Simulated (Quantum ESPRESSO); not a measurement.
# CdS (Hawleyite): electronic free energy of the static lattice less the lowest against volume, fitted and tested on a withheld row

System: CdS (Hawleyite), 1 Cd and 1 S in the cell, space group F-43m. From the study “CdS (Hawleyite): how pressure shifts the optical phonon”.

Method: DFT LDA, scalar-relativistic, plane waves, JTH PAW pseudopotentials (Quantum ESPRESSO 7.5). Settings shared by all rows: cutoff 50 Ry, 8×8×8 k-mesh, fixed occupations, SCF threshold 1.00e-12 Ry.

Each row is one run; the cell is scaled evenly and the fractional positions agree within 0.0002.

The table, with one value held back (times on 4 MPI ranks of Intel Xeon Platinum 8488C (Sapphire Rapids), shared host):

| volume (Å³/atom) | electronic free energy of the static lattice less the lowest (meV/atom) | time |
| --- | --- | --- |
| 22.416 | 21.00 | 8.6 s |
| 23.132 | 5.08 | 8.5 s |
| 23.847 | 0.00 | 8.7 s |
| 24.563 | ? | 7.7 s |
| 25.278 | 15.92 | 7.7 s |

Q: Fit the rows given and predict the electronic free energy of the static lattice less the lowest at volume = 24.563 Å³/atom.

**Law.** Energy against volume follows the Birch–Murnaghan form, which is a polynomial in the Eulerian strain: second order (which fixes B′ at 4), a parabola in t = (V/23.847)^(−2/3) − 1. In symbols, E = c0 + c1 t + c2 t², with electronic free energy of the static lattice less the lowest in meV/atom.

**Fit.** Least squares on 4 rows gives c0 = -0.035516, c1 = 17.1265 and c2 = 11442.3.

| volume (Å³/atom) | t | computed | fit | computed − fit |
| --- | --- | --- | --- | --- |
| 22.416 | 0.042118 | 21.00 | 20.984 | 0.016 |
| 23.132 | 0.020502 | 5.08 | 5.125 | -0.045 |
| 23.847 | 0 | 0.00 | -0.036 | 0.036 |
| 25.278 | -0.038106 | 15.92 | 15.927 | -0.007 |

The slope vanishes at t = -7.48e-4, so the minimum lies at V = 23.847 × (1 + t)^(−3/2) = 23.87 Å³/atom. There B = V d²E/dV² = (4/9)(1 + t)² (d²E/dt²) / V = 68.2 GPa.

**Prediction.** At volume = 24.563 Å³/atom, t = -0.019529, so the law predicts 3.994 meV/atom. The computed value is 4.09 meV/atom, 0.096 above the prediction. The row lies between fitted rows, so this is an interpolation.

[Hosts, paths, dates, database ids (printed as entryN), source tags and the programs' standing remarks are cut or masked in the printed files.]
